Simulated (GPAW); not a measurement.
# The (100) face of bcc Ta (8-atom slab): surface electronic structure, part 3 of 4

Aim: the bands that angle-resolved photoemission would see on the (100) face of bcc Ta (8-atom slab), and the vacuum level. Spin–orbit coupling is left out of the bands unless a step names it.

GPAW 26.7.0; DFT, PBEsol, PAW datasets of GPAW, plane waves, scalar-relativistic.

So far, work function, upper face (eV): step 3 (relaxation) 3.87.

## Step 4: Bands by layer

The main run: bands along the zone's path, each state's share in the top and middle regions, the DOS and the planar potential.

File run.py:

```python
import json
import numpy as np
from ase import Atoms
from ase.parallel import paropen
from gpaw import GPAW, PW, FermiDirac, Mixer, MixerDif, setup_paths

setup_paths.insert(0, '.')
atoms = Atoms(['Ta', 'Ta', 'Ta', 'Ta', 'Ta', 'Ta', 'Ta', 'Ta'],
              cell=[[3.30256, 0.0, 0.0], [0.0, 3.30256, 0.0], [0.0, 0.0, 24.55896]],
              scaled_positions=[[1.0, 1.0, 0.725877], [0.5, 0.5, 0.668003], [1.0, 1.0, 0.601488], [0.5, 0.5, 0.533619], [1.0, 1.0, 0.466381], [0.5, 0.5, 0.398519], [1.0, 1.0, 0.331998], [0.5, 0.5, 0.274118]],
              pbc=(True, True, True))
params = dict(mode=PW(420),
              xc='PBEsol',
              kpts={'size': (12, 12, 1), 'gamma': True},
              occupations=FermiDirac(0.05),
              nbands=-10,
              maxiter=200,
              txt='gs.txt',
              mixer=Mixer(0.05, 8, 80))
atoms.calc = calc = GPAW(**params)
atoms.get_potential_energy()
ef = calc.get_fermi_level()
nk, ns = len(calc.get_ibz_k_points()), calc.get_number_of_spins()
out = dict(free=atoms.get_potential_energy(force_consistent=True), ef=ef, nel=calc.get_number_of_electrons(), cell=atoms.cell[:], frac=atoms.get_scaled_positions(wrap=False),
           eig=[[calc.get_eigenvalues(k, s) for k in range(nk)] for s in range(ns)], forces=atoms.get_forces(apply_constraint=False))
out['v'] = calc.get_electrostatic_potential().mean(axis=(0, 1))
out['site_potential'] = calc.get_atomic_electrostatic_potentials()
dos = calc.dos(shift_fermi_level=False)
e = ef + np.arange(-30, 12, 0.05)
out['e'], out['dos'] = e - ef, dos.raw_dos(e, width=0.15)
kpts = [[0.5, 0.5, 0.0], [0.475, 0.475, 0.0], [0.45, 0.45, 0.0], [0.425, 0.425, 0.0], ..., [0.5, 0.464286, 0.0]]  # list cut here
bands = calc.fixed_density(kpts=kpts, symmetry='off', txt='bands.txt', convergence={'bands': -2})
out['band_e'] = [[bands.get_eigenvalues(k, s) for k in range(len(kpts))] for s in range(ns)]
bands.write('bands.gpw', mode='all')
with paropen('out.json', 'w') as f:
    json.dump(out, f, default=lambda a: a.tolist())
```

Launch:

```sh
$ gpaw-setup -f PBEsol Ta > setup.log
$ OMP_NUM_THREADS=1 mpirun -n 8 gpaw python run.py > run.log
```

Numbers of over 12 decimals in the logs are rounded to 6 here.

Log:

```text
__  _  _
 | _ |_)|_||  |
 |__||  | ||/\| - 26.7.0

units:  Angstrom and eV
cores:  8
OpenMP: True

Versions:

Paths:

Git-hashes:

OMP_NUM_THREADS: 1

Environment variables:
  GPAW_CPUPY:          False
  GPAW_DEBUG:          False
  GPAW_MPI_BACKEND:    cgpaw
  GPAW_MPI_OPTIONS:    None
  GPAW_NO_C_EXTENSION: False
  GPAW_NO_GPU_MPI:     False
  GPAW_TRACE:          False
  GPAW_USE_GPUS:       False

Input parameters:
  mode=PW(ecut=420.0),
  kpts=MonkhorstPack(size=(12, 12, 1), gamma=True),
  maxiter=200,
  mixer=Pulay(name='pulay', nmaxold=8, beta=0.05, weight=80, sigma=0.015, g_ss=None),
  nbands=-10,
  occupations=Occupations(name='fermi-dirac', width=0.05, fixmagmom=False),
  xc=XC(name='PBEsol')

Diagonalizing LCAO Hamiltonian
Converting LCAO to pw mode
   .-------.
  /|       |
 * |       |
 | |       |
 | |       |
 | |       |
 | |       |
 | |       |
 | |       |
 | |       |
 Ta|       |
 | |  Ta   |
 | |       |
 | |       |
 Ta|       |
 | |  Ta   |
 | |       |
 | |       |
 Ta|       |
 | |  Ta   |
 | |       |
 | |       |
 Ta|       |
 | |  Ta   |
 | |       |
 | |       |
 | |       |
 | |       |
 | |       |
 | |       |
 | .-------.
 |/       /
 *-------*

Atoms  # Å, Bohr magnetons
|   | symbol |        x |        y |         z |    initial magnetic moments |
|---|--------|----------|----------|-----------|-----------------------------|
| 0 |     Ta | 3.302560 | 3.302560 | 17.826784 | ( 0.0000,  0.0000,  0.0000) |
| 1 |     Ta | 1.651280 | 1.651280 | 16.405459 | ( 0.0000,  0.0000,  0.0000) |
| 2 |     Ta | 3.302560 | 3.302560 | 14.771920 | ( 0.0000,  0.0000,  0.0000) |
| 3 |     Ta | 1.651280 | 1.651280 | 13.105128 | ( 0.0000,  0.0000,  0.0000) |
| 4 |     Ta | 3.302560 | 3.302560 | 11.453832 | ( 0.0000,  0.0000,  0.0000) |
| 5 |     Ta | 1.651280 | 1.651280 |  9.787212 | ( 0.0000,  0.0000,  0.0000) |
| 6 |     Ta | 3.302560 | 3.302560 |  8.153526 | ( 0.0000,  0.0000,  0.0000) |
| 7 |     Ta | 1.651280 | 1.651280 |  6.732053 | ( 0.0000,  0.0000,  0.0000) |

Unit cell  # Å
| periodic |        x |        y |         z |   lengths |    angles |
|----------|----------|----------|-----------|-----------|-----------|
|      yes | 3.302560 | 0.000000 |  0.000000 |  3.302560 | 90.000000 |
|      yes | 0.000000 | 3.302560 |  0.000000 |  3.302560 | 90.000000 |
|      yes | 0.000000 | 0.000000 | 24.558960 | 24.558960 | 90.000000 |

Number of symmetries: 8
Symmetry operations  # r_c * U_cc + t_c -> r_c
|   | kind |            matrix            |
|---|------|------------------------------|
| 0 |  E   |  1, 0, 0,  0, 1, 0,  0, 0, 1 |
| 1 |  σ   |  1, 0, 0,  0,-1, 0,  0, 0, 1 |
| 2 |  σ   |  0, 1, 0,  1, 0, 0,  0, 0, 1 |
| 3 |  C4  |  0, 1, 0, -1, 0, 0,  0, 0, 1 |
| 4 |  C4  |  0,-1, 0,  1, 0, 0,  0, 0, 1 |
| 5 |  σ   |  0,-1, 0, -1, 0, 0,  0, 0, 1 |
| 6 |  σ   | -1, 0, 0,  0, 1, 0,  0, 0, 1 |
| 7 |  C2  | -1, 0, 0,  0,-1, 0,  0, 0, 1 |

BZ-sampling:
  Number of BZ points: 144
  Number of IBZ points: 28

  Monkhorst-Pack size: [12, 12, 1]
  Monkhorst-Pack shift: [0.041667, 0.041667, 0.0]

K-points  # in reciprocal-cell coordinates
|     |                                coordinates |     weight |
|-----|--------------------------------------------|------------|
|   0 | ( -0.00000000,  -0.00000000,   0.00000000) | 0.00694444 |
|   1 | (  0.08333333,  -0.00000000,   0.00000000) | 0.02777778 |
|   2 | (  0.08333333,   0.08333333,   0.00000000) | 0.02777778 |
|   3 | (  0.16666667,  -0.00000000,   0.00000000) | 0.02777778 |
|   4 | (  0.16666667,   0.08333333,   0.00000000) | 0.05555556 |
|   5 | (  0.16666667,   0.16666667,   0.00000000) | 0.02777778 |
|   6 | (  0.25000000,  -0.00000000,   0.00000000) | 0.02777778 |
|   7 | (  0.25000000,   0.08333333,   0.00000000) | 0.05555556 |
|   8 | (  0.25000000,   0.16666667,   0.00000000) | 0.05555556 |
|   9 | (  0.25000000,   0.25000000,   0.00000000) | 0.02777778 |
| ... |                                            |            |
|  27 | (  0.50000000,   0.50000000,   0.00000000) | 0.00694444 |

Plane wave coefficients: 5307
Cutoff: 420.0 eV

Spin-components: 1 (collinear spins)
Bands:           62
Projectors:      48
Spin-degeneracy: 2
Datatype:        complex128

  Storage: CPU
  Wave functions: 147_407_232 bytes (18_425_904 per core)
  Projectors: 54_683_328 bytes (6_835_416 per core)

Parallelization:
  kpt:    4
  domain: 2
  band:   1

Density:
  Valence electrons: 104.0
  Components: 1
  Grid points: [ 16  16 120]
  Charge: 0.0  # |e|

Potential:
  Grid points: [ 16  16 120]

species:
  Ta:
    name:    Tantalum
    Z:       73.0
    valence: 13
    core:    60
    charge:  0.0  # [|e|]
    compensation charges:
      type: gauss
      rc: 0.42  # [Å]
      lmax: 2
    cutoffs:
      filter: 2.36  # [Å]
      core: 3.45  # [Å]
    projectors
    | kind |    occ | energy [eV] | rcut [Å] |
    |------|--------|-------------|----------|
    |   5s |  2.000 |     -72.818 |    1.365 |
    |   6s |  2.000 |      -5.457 |    1.365 |
    |   5p |  6.000 |     -39.444 |    1.349 |
    |   6p |  0.000 |      -1.369 |    1.349 |
    |   5d |  3.000 |      -3.632 |    1.307 |
    |    d |        |      23.579 |    1.307 |

    Using partial waves for Ta as LCAO basis

Reference energy: -3392369.122472  # eV

eigensolver:
  PPCG
  Converge bands: occupied
  niter=2

density mixing:
  Pulay-Mixer
  Linear mixing parameters: 0.05
  Old densities: 8
  Fourier metric: weight=80, sigma=0.015

occupation numbers:
  Fermi-Dirac:
    width: 0.0500  # eV

poisson solver:
  ecut: 3360.0  # eV

xc functional:
  name: PBEsol with 2 nearest neighbor stencil

Initialization done in: 2.510 s

convergence criteria:
- Maximum [total energy] change in last 3 cyles: 0.0005 eV / valence electron
- Maximum integral of absolute [dens]ity change: 0.0001 electrons / valence electron
- Maximum integral of absolute [eigenst]ate change: 4e-08 eV^2 / valence electron
maximum number of iterations: 200

SCF iterations
|iter     |     time |      energy | eigst |  dens |
|---------|----------|-------------|-------|-------|
|iter:   1|       0s |  -86.141504 | +0.15 |       |
|iter:   2|       2s |  -84.814407 | -0.29 | -1.13 |
|iter:   3|       4s |  -82.937822 | -1.19 | -1.12 |
|iter:   4|       6s |  -81.899598 | -1.08 | -1.23 |
|iter:   5|       8s |  -82.245358 | -1.11 | -1.34 |
|iter:   6|      10s |  -81.661927 | -1.93 | -1.35 |
|iter:   7|      12s |  -81.113578 | -1.66 | -1.43 |
|iter:   8|      14s |  -81.023171 | -1.92 | -1.60 |
|iter:   9|      17s |  -80.941434 | -1.97 | -1.72 |
|iter:  10|      19s |  -80.930837 | -2.94 | -2.08 |
|iter:  11|      21s |  -80.936583c| -3.40 | -2.09 |
|iter:  12|      23s |  -80.945156c| -3.24 | -2.22 |
|iter:  13|      25s |  -80.942940c| -4.35 | -2.42 |
|iter:  14|      27s |  -80.950926c| -3.43 | -2.40 |
|iter:  15|      29s |  -80.950541c| -3.92 | -2.81 |
|iter:  16|      31s |  -80.950485c| -4.75 | -3.23 |
|iter:  17|      33s |  -80.950499c| -5.37 | -3.32 |
|iter:  18|      35s |  -80.950519c| -5.52 | -3.41 |
|iter:  19|      37s |  -80.950518c| -6.38 | -3.54 |
|iter:  20|      39s |  -80.950523c| -5.80 | -3.58 |
|iter:  21|      41s |  -80.950536c| -5.97 | -3.75 |
|iter:  22|      43s |  -80.950519c| -6.37 | -3.93 |
|iter:  23|      45s |  -80.950515c| -7.36 | -4.06c|
|iter:  24|      47s |  -80.950510c| -7.33 | -4.07c|
|iter:  25|      49s |  -80.950507c| -7.63c| -4.11c|

Converged in 25 steps
SCF loop duration: 50.894 s (2.036 s/step)
Energy contributions relative to reference atoms: (reference = -3392369.122472)

Energy contributions:
  Kinetic:          47.388835
  Coulomb:         -51.325312
  Zero:             -2.148505
  External:          0.000000
  Xc:              -74.831906
  Entropy:          -0.067237
  Spinorbit:         0.000000
  ----------------------------
  Free energy:     -80.984125
  Extrapolated:    -80.950507

dipole moment: (47.508657, 47.508657, -0.000094)  # |e|*Ang

Fermi level: 4.667
Eigenvalues  # (at kpt = [-0.000, -0.000, 0.000])
| band index |      eig [eV] | occ [0-2] |
|------------|---------------|-----------|
|          0 |       -63.040 |     2.000 |
|        ... |               |           |
|         37 |         0.885 |     2.000 |
|         38 |         0.992 |     2.000 |
|         39 |         1.379 |     2.000 |
|         40 |         1.429 |     2.000 |
|         41 |         1.764 |     2.000 |
|         42 |         1.898 |     2.000 |
|         43 |         2.899 |     2.000 |
|         44 |         4.334 |     1.997 |
|         45 |         4.683 |     0.836 |
|         46 |         4.710 |     0.596 |
|         47 |         5.107 |     0.000 |
|         48 |         5.193 |     0.000 |
|         49 |         5.302 |     0.000 |
|         50 |         5.302 |     0.000 |
|         51 |         5.303 |     0.000 |
|         52 |         5.303 |     0.000 |
|        ... |               |           |
|         61 |         7.081 |     0.000 |

No gap
No difference between direct/indirect transitions

Forces  # eV/Ang
|        x |       y |        z |
|----------|---------|----------|
|  0.00000 | 0.00000 | -0.01980 |  # Ta   0
|  0.00000 | 0.00000 |  0.05567 |  # Ta   1
|  0.00000 | 0.00000 | -0.03161 |  # Ta   2
|  0.00000 | 0.00000 | -0.47796 |  # Ta   3
| -0.00000 | 0.00000 |  0.47908 |  # Ta   4
|  0.00000 | 0.00000 |  0.02931 |  # Ta   5
|  0.00000 | 0.00000 | -0.05593 |  # Ta   6
|  0.00000 | 0.00000 |  0.02165 |  # Ta   7

Force computation time: 0.287  # s
```

Elapsed: 2.2 min, on 8 MPI ranks of Arm Neoverse V1, shared host; 17 min of CPU time.

This step gave:

```
free energy               : -80.9841 eV
Fermi energy              : 4.667 eV
work function, upper face : 3.873 eV
work function, lower face : 3.873 eV
DOS at the Fermi level    : 8.147 states/eV/cell
```

A(k,E), total over k along the path and E. Zero: Fermi level.

Ten even steps from '0' (0.0 eV⁻¹) to '9' (15.0 eV⁻¹), each cell a mean:
```
003100100123432331121021021100
210341122346664101223434312102
021013334446875431122123421110
001000013544345323521123122100
221211244232113542145432233232
223444542310001255531100255422
567788433000000013435643223455
987554331111111110144466644799
012323420000000101110001234310
222333343210001011100000022223
000123244232322222110001221000
111111102432223432223232342211
112100010033333111212335532111
221100000100100111123442001222
000011000001110000132100000000
000001101000000001110000000000
000000110100000100100000000000
000000000001110001000000000000
000000001000000010000000000000
000000000010001000000000000000
000000000101110100000000000000
000000000001110000000000000000
```
Columns: k along the path (Å⁻¹) from 0 to 3.25; rows upwards: E (eV) from -7.7 to 1.50.

A(k,E), top over k along the path and E. Zero: Fermi level.

Values in eV⁻¹, 12 rows by 16 columns, each cell a mean:
```
0.19 1.54 1.03 0.80 0.85 1.60 2.25 1.99 1.39 0.67 0.65 0.65 1.13 1.20 1.05 0.21
0.23 0.22 1.15 1.59 2.20 2.34 2.87 2.16 1.32 0.84 0.63 0.59 1.20 1.33 0.49 0.21
0.60 0.60 0.49 0.80 1.01 1.41 0.87 1.54 2.00 1.25 1.28 1.23 0.88 0.82 0.82 0.62
2.67 2.52 2.19 1.46 1.23 0.24 0.06 0.08 0.67 2.01 2.11 1.97 0.98 1.08 1.83 2.69
0.97 1.27 1.71 1.64 0.42 0.26 0.23 0.25 0.38 0.48 0.61 0.68 1.52 1.71 1.64 0.98
0.66 0.74 1.18 1.39 1.58 0.90 0.68 0.79 0.70 0.36 0.18 0.09 0.56 1.05 0.64 0.65
0.78 0.73 0.37 0.36 0.67 1.46 1.33 1.44 1.32 1.15 1.07 1.23 1.32 1.19 0.76 0.80
0.38 0.27 0.38 0.33 0.26 0.35 0.61 0.46 0.35 0.40 0.99 1.16 0.72 0.09 0.34 0.40
0.02 0.02 0.09 0.34 0.30 0.11 0.05 0.05 0.28 0.47 0.29 0.05 0.02 0.02 0.02 0.02
0.01 0.01 0.01 0.14 0.34 0.30 0.36 0.36 0.25 0.31 0.02 0.01 0.01 0.01 0.01 0.01
0.00 0.00 0.01 0.01 0.27 0.41 0.14 0.31 0.41 0.04 0.01 0.01 0.01 0.01 0.00 0.00
0.00 0.00 0.00 0.01 0.03 0.23 0.51 0.33 0.08 0.01 0.00 0.00 0.00 0.00 0.00 0.00
```
Columns: k along the path (Å⁻¹) from 0 to 3.25; rows upwards: E (eV) from -7.7 to 1.50.

A(k,E), middle over k along the path and E. Zero: Fermi level.

Values in eV⁻¹, 12 rows by 16 columns, each cell a mean:
```
0.7 0.2 0.2 0.2 0.4 1.3 2.1 1.5 0.7 0.8 1.2 1.3 1.0 0.2 0.1 0.7
1.0 0.9 0.2 0.4 1.0 2.4 2.8 2.6 2.1 1.8 1.6 1.2 1.6 0.7 1.1 1.0
0.9 1.5 1.6 2.1 2.7 1.0 0.5 0.9 1.8 1.9 2.3 2.2 1.7 2.7 1.6 1.0
2.3 3.4 4.6 3.1 0.9 0.2 0.1 0.1 0.6 1.3 1.3 1.6 2.1 2.5 3.0 2.3
3.1 1.8 0.9 1.4 1.0 0.6 0.5 0.5 0.6 0.3 0.8 0.7 1.0 1.3 1.8 3.0
0.9 1.0 1.6 1.3 1.7 1.5 1.3 1.4 1.3 1.3 0.5 0.1 0.1 0.8 1.0 0.9
0.4 0.7 0.6 0.6 0.7 1.3 1.2 1.3 1.1 0.7 0.8 1.8 2.4 2.2 0.6 0.4
1.1 0.8 0.5 0.4 0.3 0.4 0.7 0.5 0.4 0.6 1.6 1.5 0.9 0.2 1.0 1.2
0.0 0.0 0.3 0.4 0.4 0.1 0.1 0.1 0.4 0.6 0.4 0.1 0.0 0.0 0.0 0.0
0.0 0.0 0.0 0.3 0.3 0.4 0.4 0.4 0.2 0.5 0.0 0.0 0.0 0.0 0.0 0.0
0.0 0.0 0.0 0.0 0.5 0.2 0.1 0.1 0.5 0.1 0.0 0.0 0.0 0.0 0.0 0.0
0.0 0.0 0.0 0.0 0.1 0.6 0.7 0.6 0.2 0.0 0.0 0.0 0.0 0.0 0.0 0.0
```
Columns: k along the path (Å⁻¹) from 0 to 3.25; rows upwards: E (eV) from -7.7 to 1.50.

Peaks of A(k,E) at the labelled points: for each region the eleven nearest the zero at most, each over 6 % of that point's highest, and the highest may be left out; weight and spread sum the levels within three half widths or 0.3 eV, so near peaks share levels. Peaks of the spectral function, the first 40 of 85 rows:

| point | weight on | E (eV) | A (1/eV) | weight near the peak | rms spread of levels (eV) |
| --- | --- | --- | --- | --- | --- |
| M | total | -3.54 | 12.67 | 2 | 0 |
| M | total | -2.36 | 12.77 | 2 | 0 |
| M | total | -1.64 | 26.6 | 8 | 0.104 |
| M | total | -1.44 | 27.6 | 10 | 0.143 |
| M | total | -1.26 | 15.31 | 6 | 0.08 |
| M | total | -0.92 | 13.02 | 2 | 0 |
| M | total | -0.22 | 12.92 | 2 | 0 |
| M | total | 0.84 | 12.83 | 2 | 0 |
| M | top | -3.54 | 3.849 | 0.61 | 0 |
| M | top | -2.36 | 3.82 | 0.603 | 0 |
| M | top | -1.64 | 2.757 | 1.374 | 0.093 |
| M | top | -1.44 | 6.856 | 2.193 | 0.132 |
| M | top | -1.26 | 5.796 | 1.826 | 0.084 |
| M | top | -0.92 | 4.239 | 0.657 | 0 |
| M | top | -0.22 | 2.718 | 0.419 | 0 |
| M | top | 0.84 | 1.532 | 0.235 | 0 |
| M | middle | -4.18 | 6.115 | 0.957 | 0 |
| M | middle | -3.54 | 1.555 | 0.238 | 0 |
| M | middle | -2.36 | 4.892 | 0.766 | 0 |
| M | middle | -1.64 | 15.53 | 3.346 | 0.09 |
| M | middle | -1.44 | 6.808 | 3.528 | 0.113 |
| M | middle | -1.28 | 1.987 | 1.095 | 0.064 |
| M | middle | -0.92 | 3.535 | 0.544 | 0 |
| M | middle | -0.22 | 4.607 | 0.714 | 0 |
| M | middle | 0.84 | 8.186 | 1.284 | 0 |
| Γ | total | -3.68 | 8.045 | 3 | 0.109 |
| Γ | total | -3.26 | 10.59 | 2 | 0.025 |
| Γ | total | -2.9 | 7.509 | 2 | 0.067 |
| Γ | total | -2.78 | 7.23 | 2 | 0.067 |
| Γ | total | -1.76 | 6.317 | 1 | 0 |
| Γ | total | -0.34 | 6.679 | 1 | 0 |
| Γ | total | 0.02 | 12.19 | 2 | 0.013 |
| Γ | total | 0.64 | 29.24 | 10 | 0.137 |
| Γ | total | 0.76 | 18.58 | 9 | 0.118 |
| Γ | total | 0.88 | 15.76 | 8 | 0.105 |
| Γ | total | 1.42 | 13.47 | 3 | 0.044 |
| Γ | top | -2.9 | 1.554 | 0.479 | 0.065 |
| Γ | top | -2.78 | 1.987 | 0.479 | 0.065 |
| Γ | top | -1.76 | 1.08 | 0.169 | 0 |
| Γ | top | -0.34 | 1.401 | 0.198 | 0 |

From the Fermi level. Table of planar mean, electrostatic potential by z:

| z (Å) | planar mean, electrostatic potential (eV) |
| --- | --- |
| 0.0 | 3.87 |
| 0.5 | 3.87 |
| 1.0 | 3.87 |
| 1.5 | 3.87 |
| 2.0 | 3.87 |
| 2.5 | 3.87 |
| 3.0 | 3.86 |
| 3.5 | 3.84 |
| 4.0 | 3.76 |
| 4.5 | 3.55 |
| 5.0 | 2.92 |
| 5.5 | 1.12 |
| 6.0 | -4.10 |
| 6.5 | -14.9 |
| 7.0 | -15.7 |
| 7.5 | -10.6 |
| 8.0 | -16.6 |
| 8.5 | -12.9 |
| 9.0 | -7.07 |
| 9.5 | -14.1 |
| 10.0 | -15.2 |
| 10.5 | -7.02 |
| 11.0 | -10.6 |
| 11.5 | -16.8 |
| 12.0 | -8.96 |
| 12.5 | -8.09 |
| 13.0 | -16.5 |
| 13.5 | -11.7 |
| 14.0 | -6.65 |
| 14.5 | -14.2 |
| 15.0 | -15.1 |
| 15.5 | -7.37 |
| 16.0 | -11.7 |
| 16.5 | -17.1 |
| 17.0 | -10.9 |
| 17.5 | -14.8 |
| 18.0 | -16.0 |
| 18.5 | -5.14 |
| 19.0 | 0.753 |
| 19.5 | 2.79 |
| 20.0 | 3.50 |
| 20.5 | 3.75 |
| 21.0 | 3.83 |
| 21.5 | 3.86 |
| 22.0 | 3.87 |
| 22.5 | 3.87 |
| 23.0 | 3.87 |
| 23.5 | 3.87 |
| 24.0 | 3.87 |

The DOS has structure finer than the step of the table below, so its rows give means over 0.5 eV, whole bins alone (the curve runs from -8.95 to 1.05 eV). Peaks (eV: height): -3.25: 8.44, -1.55: 13.7, -0.85: 13.1, 0.55: 10.8.

Table of DOS by E, zero at the Fermi level; means over each step:

E (eV), DOS (states/eV/cell) and a bar:
```
     -8.5        0.0 
     -8.0        0.0 
     -7.5        0.2 #
     -7.0        0.5 #
     -6.5        0.7 ##
     -6.0        0.8 ##
     -5.5        1.3 ###
     -5.0        1.4 ###
     -4.5        3.2 ########
     -4.0        4.8 ############
     -3.5        7.2 #################
     -3.0        8.1 ####################
     -2.5        5.7 ##############
     -2.0        6.1 ###############
     -1.5       12.4 ##############################
     -1.0       11.9 #############################
     -0.5       10.8 ##########################
      0.0        8.0 ###################
      0.5        9.0 ######################
```

Electrostatic potential energy averaged over the atom's compensation charge by atom:

| atom | electrostatic potential energy averaged over the atom's compensation charge (eV) |
| --- | --- |
| Ta1 | -86.8 |
| Ta2 | -85.9 |
| Ta3 | -86.1 |
| Ta4 | -86.0 |
| Ta5 | -86.0 |
| Ta6 | -86.1 |
| Ta7 | -85.9 |
| Ta8 | -86.8 |

States with weight above 0.08 nearest the zero at M of the zone, within the window kept, -7.7 to 1.6 eV (levels that the program groups as degenerate share a row):

| E (eV) | weight, total | weight, top | weight, middle |
| --- | --- | --- | --- |
| -3.53 | 2.00 | 0.61 | 0.24 |
| -2.37 | 2.00 | 0.60 | 0.77 |
| -1.65 | 2.00 | 0.26 | 0.91 |
| -1.63 | 2.00 | 0.11 | 1.52 |
| -1.44 | 2.00 | 0.43 | 0.64 |
| -1.43 | 2.00 | 0.57 | 0.27 |
| -1.26 | 2.00 | 0.82 | 0.18 |
| -0.93 | 2.00 | 0.66 | 0.54 |
| -0.22 | 2.00 | 0.42 | 0.71 |
| 0.84 | 2.00 | 0.23 | 1.28 |

States with weight above 0.08 nearest the zero at Γ of the zone, within the window kept, -7.7 to 1.6 eV (levels that the program groups as degenerate share a row):

| E (eV) | weight, total | weight, top | weight, middle |
| --- | --- | --- | --- |
| -0.33 | 1.00 | 0.20 | 0.31 |
| 0.02 | 1.00 | 0.48 | 0.01 |
| 0.04 | 1.00 | 0.49 | 0.01 |
| 0.44 | 1.00 | 0.34 | 0.17 |
| 0.53 | 1.00 | 0.41 | 0.05 |
| 0.64 | 2.00 | 0.17 | 1.52 |
| 0.64 | 2.00 | 0.39 | 0.78 |
| 0.76 | 2.00 | 0.80 | 0.12 |
| 0.89 | 2.00 | 0.82 | 0.27 |
| 1.34 | 1.00 | 0.28 | 0.40 |

States with weight above 0.08 nearest the zero at X of the zone, within the window kept, -7.7 to 1.6 eV (levels that the program groups as degenerate share a row):

| E (eV) | weight, total | weight, top | weight, middle |
| --- | --- | --- | --- |
| -3.74 | 2.00 | 0.16 | 1.43 |
| -3.38 | 2.00 | 0.88 | 0.16 |
| -1.60 | 2.00 | 0.49 | 0.68 |
| -1.39 | 2.00 | 0.56 | 0.41 |
| -1.27 | 2.00 | 0.62 | 0.24 |
| -1.04 | 2.00 | 0.57 | 0.47 |
| -0.29 | 2.00 | 0.48 | 1.01 |
| -0.23 | 2.00 | 0.52 | 0.86 |
| 0.72 | 2.00 | 0.37 | 0.86 |
| 0.85 | 2.00 | 0.36 | 0.74 |

The largest force component on a free atom is 0.056 eV/Å, a little over the usual target of 0.03 eV/Å.

[end of part 3 of 4]

[Logs are printed without paths, hosts, clocks, repeated set-up lines and the standing remarks that a program may print on its own settings, such as how far it seeks lower states.]

[Hosts, paths, dates, database ids (printed as entryN), source tags and the programs' standing remarks are cut or masked in the printed files.]

[Maps of the electrostatic potential energy from the unnamed code leave out the sawtooth potential of an applied field or a dipole correction, so their vacuum need not be flat; work functions include it.]
